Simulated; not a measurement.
# BN (F-43m): least direct gap against volume

The cell of BN (F-43m) is scaled evenly and the response computed anew at each volume, on one mesh.

Cell: a, b, c = 2.556, 2.556, 2.556 Å (primitive vectors), 2 atoms.

Method: PBE, independent particles, k-mesh 12×12×12 with interpolation inside its cells, Gaussian parameter 0.1 eV.

Launch of the response step: `dft run input.yaml --threads 4 --pin off --max-ram 8192MiB --backend cpu --events-out ev --progress --plain --runs-dir out`. The series took 77 s in all, on 4 threads of Intel(R) Xeon(R) Processor @ 2.50GHz (Skylake/Cascade Lake), on a shared host.

| V/V₀ | V (Å³, primitive cell) | least direct gap (eV) |
| --- | --- | --- |
| 0.94 | 11.10 | ? |
| 0.96 | 11.34 | 9.025 |
| 0.98 | 11.57 | 8.928 |
| 1.00 | 11.81 | 8.831 |
| 1.02 | 12.05 | 8.736 |
| 1.04 | 12.28 | 8.643 |
| 1.06 | 12.52 | 8.552 |

For small changes the quantity should be close to linear in ln V.

Working, on the rows shown:

| x = ln(V/V₀) | y = least direct gap |
| --- | --- |
| -0.040822 | 9.025 |
| -0.0202027 | 8.928 |
| 0 | 8.831 |
| 0.0198026 | 8.736 |
| 0.0392207 | 8.643 |
| 0.0582689 | 8.552 |

Means: x̄ = 0.0093779, ȳ = 8.7858. Σ(x − x̄)(y − ȳ) = -0.03285, Σ(x − x̄)² = 0.006873. Slope = -0.03285 / 0.006873 = -4.78; intercept = ȳ − slope · x̄ = 8.8307. The line misses the rows shown by at most 0.00078 eV.

**Question.** What does the fit predict for the withheld row, and how well does it do?

**Answer.** At x = -0.061875 the line gives y = 9.1264 eV. The run gave 9.127 eV, so the extrapolation is off by 0.00059 eV, 0.1 % of the range in the table.

Between the rows on either side of x = 0 the slope is (8.736 − 8.928) / (0.019803 − (-0.020203)) = -4.799. That is a volume deformation potential of -4.8 eV: the least direct gap on this mesh widens by 48 meV for each per cent of compression. PBE gaps are as a rule too small.
